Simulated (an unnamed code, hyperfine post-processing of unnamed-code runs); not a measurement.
# 7Li NMR of paramagnetic Li2VPO4F, part 2 of 2

How far does V shift the 7Li, 31P and 19F resonances of Li2VPO4F at 320 K?

DFT, PBEsol+U, plane-wave PAW, default files, collinear spin, scalar-relativistic.

So far. Step 2 (All moments parallel): Spin density in the ac plane at fractional y = 0.847, with atoms of F and O and Li within 0.2 Å of it.

## (3) Spin flips

Above the ordering point the moments are not free: their couplings set the Weiss constant, which scales every shift. Reversing one ion measures these couplings, and shows at once how much of each shift that ion sends.

Input file input.yaml:

```yaml
crystal:
  lattice:
    - [5.423304, 0.0, 0.0]
    - [-0.49994, 5.415408, 0.0]
    - [-2.147673, -2.377508, 6.723831]
  atoms:
    - { symbol: V, position: [-0.001500737, -0.0020957043, 0.4862428327], spin: -2.3 }
    - { symbol: V, position: [1.0020603924, -0.0016510258, 0.9843892259], spin: 2.3 }
    - { symbol: P, position: [0.3593033991, 0.6454355942, 0.2304832656] }
    - { symbol: P, position: [0.634167596, 0.3490433294, 0.7349303726] }
    - { symbol: F, position: [0.1198378367, 0.8609566185, 0.7306062907] }
    - { symbol: F, position: [0.8759807514, 0.1419397381, 0.239831409] }
    - { symbol: O, position: [0.2892526404, 0.3540709876, 0.0978517842] }
    - { symbol: O, position: [0.3420218296, 0.3028955374, 0.6081129807] }
    - { symbol: O, position: [0.7198290379, 0.6340924769, 0.8870821189] }
    - { symbol: O, position: [0.6814676808, 0.1664751792, 0.8633232024] }
    - { symbol: O, position: [0.3313667651, 0.8473469278, 0.1171389729] }
    - { symbol: O, position: [0.6546276554, 0.6874557068, 0.3522764687] }
    - { symbol: O, position: [0.7959270706, 0.2998231775, 0.5904043084] }
    - { symbol: O, position: [0.1688412063, 0.6864828308, 0.3535499102] }
    - { symbol: Li, position: [0.5428373333, 0.2126851452, 0.3061098666] }
    - { symbol: Li, position: [0.0827671042, 0.518816542, 0.545757629] }
    - { symbol: Li, position: [0.8029180375, 0.4916375291, 0.1339485335] }
    - { symbol: Li, position: [0.4666624003, 0.8767064097, 0.8965498278] }
magnetization:
  spin_polarized: true
kpoints:
  mp_grid: { grid: [4, 4, 3] }
scf:
  lower_state_search: "off"
  occupations: { method: fermi_dirac, width: 0.02 }
hamiltonian:
  xc: pbesol
  hubbard: [{ species: V, l: d, u_eff: 3.25 }]
output:
  efg:
    contact_densities: true
    quadrupole_moments_barn: { V: -0.052, O: -0.02558, Li: -0.0401 }
  forces: false
```

The run is started by

```bash
> dft run input.yaml --threads 4 --pin off --max-ram 16384MiB --backend cpu --events-out ev --progress --plain --runs-dir out
```

Output:

```text
[a pick of lines, long numbers rounded; other set-up, energy and force rows are left out]
[...]
atom   1  V  V_zz =    +2.604154   η = 0.1763   by run symmetry: allowed   C_q = -3.2743 MHz
[...]
atom   2  V  V_zz =    +2.574109   η = 0.6070   by run symmetry: allowed   C_q = -3.2366 MHz
[...]
atom   3  P  V_zz =    +1.230997   η = 0.1942   by run symmetry: allowed
[...]
atom   4  P  V_zz =    +0.642042   η = 0.9288   by run symmetry: allowed
[...]
atom   5  F  V_zz =    -4.932267   η = 0.8498   by run symmetry: allowed
[...]
atom   6  F  V_zz =    -4.969802   η = 0.6296   by run symmetry: allowed
[...]
atom   7  O  V_zz =    +8.989819   η = 0.1069   by run symmetry: allowed   C_q = -5.5604 MHz
[...]
atom   8  O  V_zz =    +9.407952   η = 0.2373   by run symmetry: allowed   C_q = -5.8190 MHz
[...]
atom   9  O  V_zz =    +9.417038   η = 0.0523   by run symmetry: allowed   C_q = -5.8246 MHz
[...]
atom  10  O  V_zz =    +9.244508   η = 0.1166   by run symmetry: allowed   C_q = -5.7179 MHz
[...]
atom  11  O  V_zz =    +8.952882   η = 0.0774   by run symmetry: allowed   C_q = -5.5376 MHz
[...]
atom  12  O  V_zz =    +8.847833   η = 0.1170   by run symmetry: allowed   C_q = -5.4726 MHz
[...]
atom  13  O  V_zz =    +9.242021   η = 0.1601   by run symmetry: allowed   C_q = -5.7164 MHz
[...]
atom  14  O  V_zz =    +9.039664   η = 0.0802   by run symmetry: allowed   C_q = -5.5912 MHz
[...]
atom  15  Li V_zz =    -0.172985   η = 0.6343   by run symmetry: allowed   C_q = +0.1677 MHz
[...]
atom  16  Li V_zz =    +0.140453   η = 0.9293   by run symmetry: allowed   C_q = -0.1362 MHz
[...]
atom  17  Li V_zz =    -0.139152   η = 0.4363   by run symmetry: allowed   C_q = +0.1349 MHz
[...]
atom  18  Li V_zz =    +0.189236   η = 0.6066   by run symmetry: allowed   C_q = -0.1835 MHz
[...]
Occupation matrices written to <dir>
```

It took 30 s on 4 threads of Arm Neoverse V2, shared host; peak memory 1.1 GiB; 2 min of CPU time.

The parallel state has -14163.9820 eV at zero smearing. Each flip reverses one ion with all its periodic images. It gives an energy and, by half the change of the contact field, the share of that set of ions in each shift at 320 K (ppm; atoms of one site can get unlike shares):

```tsv
atom reversed	energy (eV)	change (meV)	Li(1)	Li(2)	Li(3)	Li(4)	P(1)	P(2)	F(1)
V1	-14163.9902	-8.2	52	44	63	22	4130	4380	-1220
V2	-14163.9902	-8.2	65	18	42	27	3720	3870	-1290
```

In mean-field theory Θ = ΔE (S + 1) / (6 S k_B), as a plain mean over the flips, not weighted by how often each ion occurs: Θ = -27 K. Couplings between an ion and its own images are missing, but in this cell they lie beyond the nearest magnetic neighbours. Θ = 0 is used for the shifts.

## (4) Cost against result

Spin transfer to the ligands hangs on how far the functional delocalises the open shell, so other levels show how much the fields depend on it.

Contact fields (T) with all moments parallel; times on 4 threads of Arm Neoverse V2, shared host. Each level takes the cutoff that its files ask for.

```tsv
level	moment (μB)	time	Li(1)	Li(2)	Li(3)	Li(4)	P(1)	P(2)
PBEsol +U V 3.25 eV	6.00	38 s	0.0336	0.0176	0.0301	0.0141	2.24	2.36
r2SCAN	6.00	62 s	0.0112	-0.0342	0.00307	-0.0357	2.88	3.00
r2SCAN +U V 2.5 eV	6.00	80 s	0.00613	-0.0258	-1.4e-5	-0.0297	2.27	2.38
```

## (5) Scaling to the paramagnet

The shift is δ = B · g μB (S + 1) / (3 k_B (T − Θ)) with g = 2; at 320 K and Θ = 0 K one tesla gives 3499 ppm. The anisotropy is a sum over point dipoles on the V ions, scaled alike; on atoms bound to V, spin in their own p shell adds an anisotropy that this leaves out.

```tsv
site	nucleus	δ_iso (ppm)	with the calculated Θ	reduced anisotropy (ppm)	asymmetry
Li(1)	7Li	117	108	866	0.08
Li(2)	7Li	62	57	1540	0.29
Li(3)	7Li	105	97	886	0.24
Li(4)	7Li	49	46	1380	0.26
P(1)	31P	7850	7250	-355	0.15
P(2)	31P	8250	7620	-363	0.25
F(1)	19F	-2510	-2320	2500	0.56
F(2)	19F	-1750	-1610	2280	0.60
O(1)	17O	-3850	-3550	1850	0.02
O(2)	17O	-3030	-2800	1830	0.02
O(3)	17O	-2750	-2540	1750	0.01
O(4)	17O	-2800	-2580	1890	0.14
O(5)	17O	-2430	-2250	1920	0.17
O(6)	17O	-3200	-2950	1800	0.03
O(7)	17O	-2420	-2230	1800	0.07
O(8)	17O	-2600	-2400	1870	0.15
```

The reduced anisotropy is δ_zz − δ_iso, with zz the principal value farthest from δ_iso. The Weiss constant adds its own doubt: exchange couplings from semilocal functionals with a U can miss even their sign, and a Θ lower by 100 K would lower every shift by 24 %.

7Li MAS at 9.4 T (155.6 MHz), 40 kHz, 320 K; contact and dipolar shift alone, no orbital or quadrupolar part; the isotropic lines and the strongest sidebands, 30 of 40 lines. Lines of the NMR spectrum (strongest = 100):

```tsv
position (ppm)	label	intensity
-966.9	Li(2) -4	9.2
-722.0	Li(4) -3	23
-709.8	Li(2) -3	32
-464.9	Li(4) -2	64
-452.6	Li(2) -2	63
-409.0	Li(3) -2	28
-396.9	Li(1) -2	26
-207.7	Li(4) -1	54
-195.5	Li(2) -1	41
-151.8	Li(3) -1	97
-139.7	Li(1) -1	100
49.4	Li(4) centre	34
61.7	Li(2) centre	29
105.3	Li(3) centre	58
117.4	Li(1) centre	62
306.6	Li(4) +1	12
318.8	Li(2) +1	16
362.5	Li(3) +1	30
374.6	Li(1) +1	29
563.7	Li(4) +2	30
576.0	Li(2) +2	23
619.6	Li(3) +2	40
631.7	Li(1) +2	40
820.9	Li(4) +3	24
833.1	Li(2) +3	22
876.8	Li(3) +3	13
888.9	Li(1) +3	12
1078.0	Li(4) +4	18
1090.3	Li(2) +4	21
1347.4	Li(2) +5	12
```

31P MAS at 9.4 T (162.2 MHz), 40 kHz, 320 K; contact and dipolar shift alone, no orbital or quadrupolar part; lines under 1.5 % of the strongest are left out. NMR lines, with heights relative to the strongest:

```tsv
position (ppm)	label	intensity
7353.4	P(1) -2	4.1
7600.1	P(1) -1	12
7754.3	P(2) -2	4.3
7846.7	P(1) centre	100
8000.9	P(2) -1	13
8093.4	P(1) +1	19
8247.6	P(2) centre	98
8494.3	P(2) +1	19
```

## (6) Results

| Property | Result |
| --- | --- |
| spin of V | 1.50 |
| Weiss constant, mean field (rough, not used) | -27 K |
| 7Li contact shift at 320 K, Θ = 0 K | 117, 62, 105, 49 ppm |
| 31P contact shift at 320 K, Θ = 0 K | 7850, 8250 ppm |
| 19F contact shift at 320 K, Θ = 0 K | -2510, -1750 ppm |
| 17O contact shift at 320 K, Θ = 0 K | -3850, -3030, -2750, -2800, -2430, -3200, -2420, -2600 ppm |

In words: At 320 K the V moments shift 7Li on Li(1) by 117 ppm, 7Li on Li(2) by 62 ppm, 7Li on Li(3) by 105 ppm, 7Li on Li(4) by 49 ppm, 31P on P(1) by 7850 ppm and 31P on P(2) by 8250 ppm, scaled with a pure Curie law. No measured Weiss constant is at hand, and the one from single flips is too rough to scale with, so the shifts are given for a pure Curie law; each 30 K of Θ would move them by about 9 %. The calculated Θ of -27 K would multiply them by 0.92. Over the levels shown that keep the moment, the field at Li(1) runs from 0.00613 T (r2SCAN +U V 2.5 eV) to 0.0336 T (PBEsol +U V 3.25 eV); among the sites in the table it changes sign at Li(2), Li(3) and Li(4). On Li(2), Li(3) and Li(4) the levels differ even in sign, so neither size nor sign of that shift is settled. 1 further run of this session (trial settings, or flips that did not finish) is not shown. All this holds only well above the ordering temperature and the strongest exchange, neither of which is computed. The orbital (chemical) shift and the pseudocontact shift from g anisotropy are not included. For anions bound to the magnetic ion the point-dipole anisotropy lacks the spin in their own p orbitals, and their lines are broad and relax fast. The dipole sum is for a spherical crystallite; bulk susceptibility, which broadens real lines, and quadrupolar couplings are left out.

[Logs are printed without paths, hosts, clocks, repeated set-up lines and the standing remarks that a program may print on its own settings, such as how far it seeks lower states.]

[Hosts, paths, dates, database ids (printed as entryN), source tags and the programs' standing remarks are cut or masked in the printed files.]
